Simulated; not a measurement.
## Mg_Al in AlN (P6_3mc), charge 0

How does the lattice of AlN (P6_3mc) respond to Mg_Al at charge 0, and which states lie at the filling edge? The model is a cell of 72 host atoms with 1 Al taken out and 1 Mg put in.

Main program and level: unnamed code; plane-wave PAW DFT, r2SCAN and HSE06; relaxation and single points of a defect supercell.

Most raw output is cut from this account.

## Step 1: Set-up

The cell holds 72 atoms: 35 Al, 36 N and 1 Mg. Cell: a = 9.320 Å, b = 9.320 Å, c = 9.956 Å, α = 90.0°, β = 90.0°, γ = 120.0°. It derives from AlN (space group P6_3mc). Nearest the centre at fractional (0.444, 0.556, 0.500): Mg34 at 0.00 Å, N11 at 1.89 Å, N43 at 1.89 Å, N35 at 1.89 Å, N40 at 1.90 Å, Al9 at 3.07 Å, Al13 at 3.07 Å, Al41 at 3.07 Å.

Screening for the image-charge correction: ε∞ = (4.49, 4.49, 4.72), ε0 = (8.15, 8.15, 9.65), computed on the host (DFPT, PBEsol, on the r2SCAN cell), and a cell off the functional's own equilibrium shifts the ionic part.

The cell's shortest repeat is 9.3 Å.

The run is spin-polarised, with the moment locked to 1 μB.

## Step 2: Relaxing the atoms, r2SCAN

Random displacements of about 0.05 Å break the site symmetry at the start, so that the relaxation can reach a distorted minimum if there is one. Forces are taken at one point at (¼, ¼, ¼). The electron count is odd, so at least one spin is unpaired; this run locks the moment at 1 μB.

The input, q0_M1.relax/input.yaml:

```yaml
crystal:
  lattice:
    - [3.10652185, 3.0e-08, 0.0]
    - [-1.55326095, 2.69032682, 0.0]
    - [0.0, 0.0, 4.97823886]
  atoms:
    - { symbol: Al, position: [0.666667, 0.333333, 0.499203] }
    - { symbol: Al, position: [0.333333, 0.666667, 0.999203] }
    - { symbol: "N", position: [0.666667, 0.333333, 0.880797] }
    - { symbol: "N", position: [0.333333, 0.666667, 0.380797] }
  supercell: [3, 3, 2]
  defects: [{ substitution: { at: 33, symbol: Mg } }]
basis:
  ecutwfc: 500
  xc_grid: 2
hamiltonian:
  xc: r2scan
  pseudopotentials: { kind: paw, paw: { folder: soft_1 } }
kpoints:
  mp_grid: { grid: [1, 1, 1], shift: [0.25, 0.25, 0.25] }
magnetization:
  spin_polarized: true
  initial_magnetization: 1
  spin_locking: { lock_magnetization: hard }
scf:
  occupations: { method: fixed }
  max_iter: 80
output:
  forces: true
  charged_corrections:
    epsilon: [4.49, 4.49, 4.72]
    static_epsilon: [8.15, 8.15, 9.65]
    defect_position: [0.444444, 0.555556, 0.499602]
relax:
  f_tol: 0.02
  max_steps: 60
  random_displacement: { amplitude: 0.05, seed: 2202 }
checkpoint:
  write: "../q0_M1.relax.run"
  compress: false
  write_wavefunctions: true
  write_every: 100000
```

Command:

```
$ dft run input.yaml --threads 8 --pin off --max-ram 18841MiB --backend cpu --events-out ev --progress --plain --runs-dir out
```

Run time: 5.2 min. Hardware: 8 threads of Arm Neoverse V1, shared host; peak memory 2.8 GiB; 40 min of CPU time.

Relaxation path:

```
step  energy less that of the first step (eV)  largest force component (eV/Å)
   1                                   0.0000                          2.8266
   2                                  -1.7255                          1.5809
   3                                  -2.3445                          1.1050
   4                                  -2.4762                          0.4885
   5                                  -2.5037                          0.0747
   6                                  -2.5068                          0.0602
   7                                  -2.5125                          0.1288
   8                                  -2.5150                          0.1395
   9                                  -2.5149                          0.1402
  10                                  -2.5150                          0.1395
  11                                  -2.5149                          0.1401
  12                                  -2.5198                          0.1183
  13                                  -2.5219                          0.0575
  14                                  -2.5224                          0.0082
  15                                  -2.5224                          0.0082
```

Relaxation steps 9, 11 were tried and not accepted.

The atoms that moved most (Å, from the sites as typed, ahead of the random displacement, the mean shift of all atoms taken out):

```
atom      dx      dy      dz  length
 N40   0.003   0.001   0.174   0.174
 N43  -0.001   0.127  -0.023   0.129
 N11  -0.109  -0.062  -0.026   0.128
 N35   0.103  -0.059  -0.024   0.121
Mg34  -0.003  -0.002  -0.069   0.069
Al45   0.001   0.043   0.010   0.044
Al13  -0.037  -0.021   0.005   0.043
Al37   0.037  -0.021   0.008   0.043
```

The largest force component ends at 0.0082 eV/Å, within the tolerance of 0.02 eV/Å. The energy fell by 2.52 eV, counted from the randomly displaced start.

Neighbours of Mg34 at the end:

```
atom  distance (Å)
 N35         1.990
 N11         1.992
 N43         1.997
 N40         2.143
 N36         2.991
 Al9         3.014
Al41         3.016
Al33         3.016
```

## Step 3: Relaxing the atoms, HSE06

A change of functional changes the forces, most of all where a carrier localises, so the structure is relaxed again under HSE06.

The input, q0_M1.hrelax/input.yaml:

```yaml
crystal:
  checkpoint: "../q0_M1.relax.run"
  host: checkpoint
basis:
  ecutwfc: 420
  xc_grid: 2
hamiltonian:
  xc: hse06
  pseudopotentials: { kind: paw, paw: { folder: soft_1 } }
kpoints:
  mp_grid: { grid: [1, 1, 1], shift: [0.25, 0.25, 0.25] }
magnetization:
  spin_polarized: true
  initial_magnetization: 1
  spin_locking: { lock_magnetization: hard }
scf:
  occupations: { method: fixed }
  max_iter: 80
output:
  forces: true
  charged_corrections:
    epsilon: [4.49, 4.49, 4.72]
    static_epsilon: [8.15, 8.15, 9.65]
    defect_position: [0.444444, 0.555556, 0.499602]
relax:
  f_tol: 0.03
  max_steps: 40
  escape_saddle: false
checkpoint:
  write: "../q0_M1.hrelax.run"
  compress: false
  write_wavefunctions: true
  write_every: 100000
```

Elapsed: 12 min, on 8 threads; peak memory 3.4 GiB.

Relaxation path:

```
step  energy less that of the first step (eV)  largest force component (eV/Å)
   1                                   0.0000                          0.4817
   2                                  -0.0237                          0.3046
   3                                  -0.0373                          0.0637
   4                                  -0.0382                          0.0201
```

The atoms that moved most (Å):

```
atom      dx      dy      dz  length
Mg34   0.001   0.001  -0.040   0.040
 N40  -0.001  -0.001   0.037   0.037
Al13  -0.023  -0.014   0.008   0.028
Al37   0.023  -0.013   0.008   0.027
Al45   0.000   0.027   0.006   0.027
Al38   0.000   0.000   0.011   0.011
Al41   0.000   0.006   0.004   0.007
 N36   0.001   0.001   0.007   0.007
```

The largest force component ends at 0.0201 eV/Å, within the tolerance of 0.03 eV/Å. The energy fell by 0.04 eV.

Neighbours of Mg34 at the end:

```
atom  distance (Å)
 N35         1.975
 N11         1.980
 N43         1.981
 N40         2.220
 N36         2.945
 Al9         2.983
Al41         2.984
Al33         2.984
```

## Step 4: Single point

This run also reports how far each state near the gap is spread, and the spin density at the nuclei.

The input, q0_M1.hyb/input.yaml:

```yaml
crystal:
  checkpoint: "../q0_M1.hrelax.run"
  host: checkpoint
basis:
  ecutwfc: 420
  xc_grid: 2
hamiltonian:
  xc: hse06
  pseudopotentials: { kind: paw, paw: { folder: soft_1 } }
kpoints:
  mp_grid: { grid: [1, 1, 1], shift: [0.25, 0.25, 0.25] }
magnetization:
  spin_polarized: true
  initial_magnetization: 1
  spin_locking: { lock_magnetization: hard }
scf:
  occupations: { method: fixed }
  max_iter: 80
output:
  forces: true
  charged_corrections:
    epsilon: [4.49, 4.49, 4.72]
    static_epsilon: [8.15, 8.15, 9.65]
    defect_position: [0.444444, 0.555556, 0.499602]
  eigenvalues: true
  eigenstates: { localisation: true }
  populations: true
  efg: {}
  write_density: true
  write_potential: true
  volumetric_format: npy
checkpoint:
  read: "../q0_M1.hrelax.run"
  write: "../q0_M1.hyb.run"
  compress: false
  write_wavefunctions: false
  write_every: 100000
```

It took 2.3 min on 8 threads; peak memory 2.8 GiB.

From eigenstates.tsv, first k-point; energies on the run's zero. The participation number counts the atoms that a state is spread over, of 72; bands count from 0.

```
spin  band  energy (eV)  occupation  participation  largest share on  share
down   141        5.724        1.00           36.4               N43   0.06
down   142        5.802        1.00           29.6               N43   0.09
down   143        5.826        1.00           34.0               N43   0.07
down   144        5.892        1.00           37.5               N19   0.05
down   145        6.015        1.00           38.9               N11   0.06
down   146        6.187        1.00            9.0               N35   0.25
down   147        7.364        0.00            3.4               N40   0.53
down   148       12.903        0.00           64.7              Al61   0.03
down   149       12.924        0.00           65.5              Al38   0.03
down   150       13.140        0.00           67.5               N63   0.02
down   151       13.180        0.00           64.5              Al22   0.03
  up   142        5.709        1.00           29.2               N43   0.09
  up   143        5.774        1.00           32.1               N11   0.08
  up   144        5.856        1.00           37.9               N35   0.05
  up   145        5.873        1.00           35.2               N11   0.06
  up   146        5.996        1.00           43.0               N43   0.04
  up   147        6.089        1.00           10.3               N35   0.24
  up   148       12.899        0.00           64.3              Al61   0.03
  up   149       12.921        0.00           65.5              Al38   0.03
  up   150       13.118        0.00           67.6               N64   0.02
  up   151       13.170        0.00           65.0               Al6   0.03
  up   152       13.224        0.00           65.6              Al17   0.03
```

Under HSE06 at one point at (¼, ¼, ¼), the highest filled state is spin down, spread over 9 of 72 atoms, and the lowest empty one, 1.18 eV above it, is spin down, spread over 3 of 72 atoms.

Löwdin populations of the atoms near the centre, and their excess over far atoms of the same element, which can also hold differences between inequivalent host sites (the log counts sites from 0):

```
atom  distance from the centre (Å)  electrons  excess
Mg34                          0.11      8.370       -
 N35                          2.00      6.187   0.141
 N43                          2.01      6.185   0.139
 N11                          2.01      6.187   0.141
 N40                          2.11      5.842  -0.204
 N36                          3.05      6.050   0.004
Al41                          3.07      1.917   0.031
Al33                          3.07      1.917   0.030
```

The largest moments in the atoms' spheres: N40 0.48, N15 0.05, N47 0.05, N39 0.04, N43 0.04, N11 0.03 μB.

Contact couplings A = (2/3) μ0 ge μB gN μN ρs / (2S h), for each element's most abundant magnetic isotope:

```
atom  isotope  distance from the centre (Å)  contact spin density (e/Å³)  A (MHz)
Al13     27Al                          3.12                       -0.155    -26.8
Al45     27Al                          3.12                       -0.155    -26.7
Al37     27Al                          3.12                       -0.152    -26.2
 N40      14N                          2.11                        0.349     16.7
Mg34     25Mg                          0.11                       -0.244      9.9
Al38     27Al                          4.95                       0.0568      9.8
 Al6     27Al                          5.87                      -0.0211     -3.6
Al70     27Al                          5.87                      -0.0199     -3.4
Al66     27Al                          3.12                      -0.0146     -2.5
Al62     27Al                          5.87                      -0.0141     -2.4
```

Spin density in the ac plane at fractional y = 0.556, through the centre, with atoms of Al and N and Mg within 0.45 Å of it.

Values in units of 1e-1 e/Å³, 13 rows by 16 columns, each cell a mean:
```
0.0 0.0 0.0 0.0 0.0 0.0 0.0 0.0 0.0 0.0 0.0 0.0 0.0 0.0 0.0 0.0
0.0 0.0 0.0 0.0 0.0 0.0 0.0 0.0 0.0 0.0 0.0 0.0 0.0 0.0 0.0 0.0
0.0 0.0 0.0 0.0 0.0 0.1 1.2 2.3 0.5 0.0 0.0 0.0 0.0 0.0 0.0 0.0
0.0 0.0 0.0 0.0 0.0 0.0 2.1 5.6 0.5 0.0 0.0 0.0 0.0 0.0 0.0 0.0
0.0 0.0 0.0 0.0 0.0 0.1 2.0 4.2 0.7 0.0 0.0 0.0 0.0 0.0 0.0 0.0
0.0 0.0 0.0 0.0 0.0 0.0 0.2 0.3 0.1 0.0 0.0 0.0 0.0 0.0 0.0 0.0
0.0 0.0 0.0 0.0 0.0 0.0 0.0 0.0 0.0 0.0 0.0 0.0 0.0 0.0 0.0 0.0
0.0 0.0 0.0 0.0 0.0 0.0 0.0 0.0 0.0 0.0 0.0 0.0 0.0 0.0 0.0 0.0
0.0 0.0 0.0 0.0 0.0 0.0 0.0 0.0 0.0 0.0 0.0 0.0 0.0 0.0 0.0 0.0
0.0 0.0 0.0 0.0 0.0 0.0 0.0 0.0 0.0 0.0 0.0 0.0 0.0 0.0 0.0 0.0
0.0 0.0 0.1 0.0 0.0 0.0 0.0 0.0 0.0 0.0 0.0 0.0 0.1 0.0 0.0 0.0
0.0 0.0 0.0 0.0 0.0 0.0 0.0 0.0 0.0 0.0 0.0 0.0 0.0 0.0 0.0 0.0
0.0 0.0 0.0 0.0 0.0 0.0 0.0 0.0 0.0 0.0 0.0 0.0 0.0 0.0 0.0 0.0
```
Columns run along a (9.3 Å), rows up along c (10.0 Å). Atoms in or near the plane, at fractional coordinates: Al at (0.11, 0.50), N at (0.11, 0.19), Al at (0.11, 0.00), N at (0.11, 0.69), Mg at (0.44, 0.49), N at (0.44, 0.19), Al at (0.44, 0.00), N at (0.44, 0.71), Al at (0.78, 0.50), N at (0.78, 0.19), Al at (0.78, 0.00), N at (0.78, 0.69).

Electrostatic potential energy in the ac plane at fractional y = 0.556, through the centre, with atoms of Al and N and Mg within 0.45 Å of it. With pseudopotentials it is smooth inside the atoms' cores, unlike the true potential.

Ten even steps from '_' (-41 eV) to '@' (11 eV), each cell a mean:
```
%%**%%@@####@@@@@@####@@%%**%%@@@@%%##%%@@%%**%%@@@@
@@##****##%%@@@@@@%%##****##@@@@@@@@%%******%%@@@@@@
@@@@%%%%@@@@@@@@@@@@@@%%%%@@@@@@@@@@@@@@%%@@@@@@@@@@
@@@@@@@@@@@@@@@@@@@@@@@@@@@@@@@@@@@@@@@@@@@@@@@@@@@@
@@@@@@@@@@@@%%%%%%@@@@%%@@@@@@%%%%%%@@@@@@@@@@%%%%%%
%%@@####%%@@%%##%%%%**--==##%%####%%@@%%##%%@@%%####
%%**....==%%%%%%%%%%--____++%%%%%%%%##--__::##%%##%%
@@++____--%%@@@@@@@@++..::**@@@@@@@@##::__..##@@@@@@
@@%%++==##@@@@@@@@@@%%####@@@@@@@@@@@@**==**@@@@@@@@
@@%%####%%@@@@@@@@@@@@%%%%@@@@@@@@@@@@%%##%%@@@@@@@@
%%**####**%%@@@@@@%%**--==##@@@@@@@@##########@@@@@@
####@@@@%%##@@@@@@##..____--%%@@@@%%**@@@@@@**%%@@@@
%%##%%@@####@@@@@@##..____--%%@@@@%%##%%@@%%##%%@@@@
@@##****##%%@@@@@@%%**----##@@@@@@@@%%******%%@@@@@@
@@@@%%%%@@@@@@@@@@@@@@%%%%@@@@@@@@@@@@@@%%@@@@@@@@@@
@@@@@@@@@@@@@@@@@@@@@@@@@@@@@@@@@@@@@@@@@@@@@@@@@@@@
@@@@@@@@@@@@%%%%%%@@@@@@@@@@@@%%%%@@@@@@@@@@@@%%%%%%
%%@@####%%@@####%%@@%%**##%%%%####%%@@%%##%%@@%%####
%%**....==%%%%##%%%%==__..**%%%%##%%##--__--##%%##%%
@@++____--%%@@@@@@%%--____++@@@@@@@@##::__..##@@@@@@
@@%%++==##@@@@@@@@@@##==++%%@@@@@@@@@@**==**@@@@@@@@
@@%%####%%@@@@@@@@@@%%####%%@@@@@@@@@@%%##%%@@@@@@@@
%%**####**%%@@@@@@##**####**%%@@@@@@##########@@@@@@
####@@@@%%##@@@@@@##%%@@@@####@@@@%%**@@@@@@**%%@@@@
```
Columns run along a (9.3 Å; values clipped at the 3rd and 97th percentile), rows up along c (10.0 Å). Atoms in or near the plane, at fractional coordinates: Al at (0.11, 0.50), N at (0.11, 0.19), Al at (0.11, 0.00), N at (0.11, 0.69), Mg at (0.44, 0.49), N at (0.44, 0.19), Al at (0.44, 0.00), N at (0.44, 0.71), Al at (0.78, 0.50), N at (0.78, 0.19), Al at (0.78, 0.00), N at (0.78, 0.69).

Valence density in the ac plane at fractional y = 0.556, through the centre, with atoms of Al and N and Mg within 0.45 Å of it. It is the smooth field of the valence electrons, not physical close to the nuclei.

Ten steps, logarithmic in the rise over the least value, from '_' (0 e/Å³) to '@' (19 e/Å³), each cell a mean:
```
::..______::::::::..______..::::::::..______..::::::
::..____....::::::....____..::::::::..______..::::::
..________..........________..........______........
______________..______________....______________....
__..........______..::::::....______..........______
..--====--::..__..::==++++--::..__..::--==--::..__..
::==++**++--......--++****++::....::--++**++==::....
::==****++--..__..::==++++==::..__::==++**++==::....
..--++++==::..____..::----::..____..--==++==--..____
..::::--::..________......__________..::--::..______
__........__________::====..________..........______
..________..........**@@@@++..........______........
::..______::::::....##@@@@++..::::::..______..::::::
::..____....::::....::++==....::::::....____..::::::
..________........__________..........______........
______________..________________..______________....
__..........______............______..........______
..----==--::..__..::--====--....__..::--==--::..____
::==++**++--......--++****==::....::--++**++--::....
::==****++--..__..--++****==::....::==++****==::....
..--++++==::..__..::==++==--..____..--==++==--..____
..::----::..______..::--::::..______..::--::..______
__........__________........________..........______
..________..........________..........______........
```
Columns run along a (9.3 Å), rows up along c (10.0 Å). Atoms in or near the plane, at fractional coordinates: Al at (0.11, 0.50), N at (0.11, 0.19), Al at (0.11, 0.00), N at (0.11, 0.69), Mg at (0.44, 0.49), N at (0.44, 0.19), Al at (0.44, 0.00), N at (0.44, 0.71), Al at (0.78, 0.50), N at (0.78, 0.19), Al at (0.78, 0.00), N at (0.78, 0.69).

## Step 5: What came out

| Property | Result |
| --- | --- |
| charge | 0 |
| total moment | 1.00 μB, locked in the input |
| energy gained in the first finished relaxation of this state as set up | 2.52 eV, from the randomly displaced start |
| largest displacement from the ideal sites (HSE06) | 0.21 Å, counted against the far atoms |
| neighbours of Mg34 (HSE06) | N 1.98, N 1.98, N 1.98, N 2.22, N 2.94, Al 2.98, Al 2.98, Al 2.98 Å |
| move of Mg34 off its site | 0.11 Å |
| highest filled state at the first k-point | spin down, spread over 9 of 72 atoms |
| lowest empty state at the first k-point | 1.18 eV above it, spin down, spread over 3 of 72 atoms |
| largest moment in an atom's sphere | 0.48 μB on N40, 2.1 Å from the centre |
| largest contact hyperfine coupling | -27 MHz (27Al, Al13) |

In words: At charge 0 the cell relaxes by 2.52 eV from its start (a figure that depends in part on that start) in its first finished relaxation; after the last one (HSE06) atoms stand up to 0.21 Å from the ideal sites; at the first k-point the highest filled state is spread over 9 of 72 atoms and the lowest empty one lies 1.18 eV above it. The energy fell by 2.522 eV from the randomly displaced start; against the sites as typed, N40 ends farthest off, by 0.17 Å, once the mean shift is taken out. Under HSE06, from the first step to the last the energy fell by 0.038 eV, and the largest move was 0.040 Å (Mg34). Keep in mind: one k-point off the zone centre stands for the whole zone.

[Logs are printed without paths, hosts, clocks, repeated set-up lines and the standing remarks that a program may print on its own settings, such as how far it seeks lower states.]

[Hosts, paths, dates, database ids (printed as entryN), source tags and the programs' standing remarks are cut or masked in the printed files.]

[A defect's name tells the site on which it was built; relaxed atoms can leave that site.]

[For some hosts the program warned that the k-mesh of the response run may be too coarse for force constants and the static dielectric constant; such warnings are not shown here.]
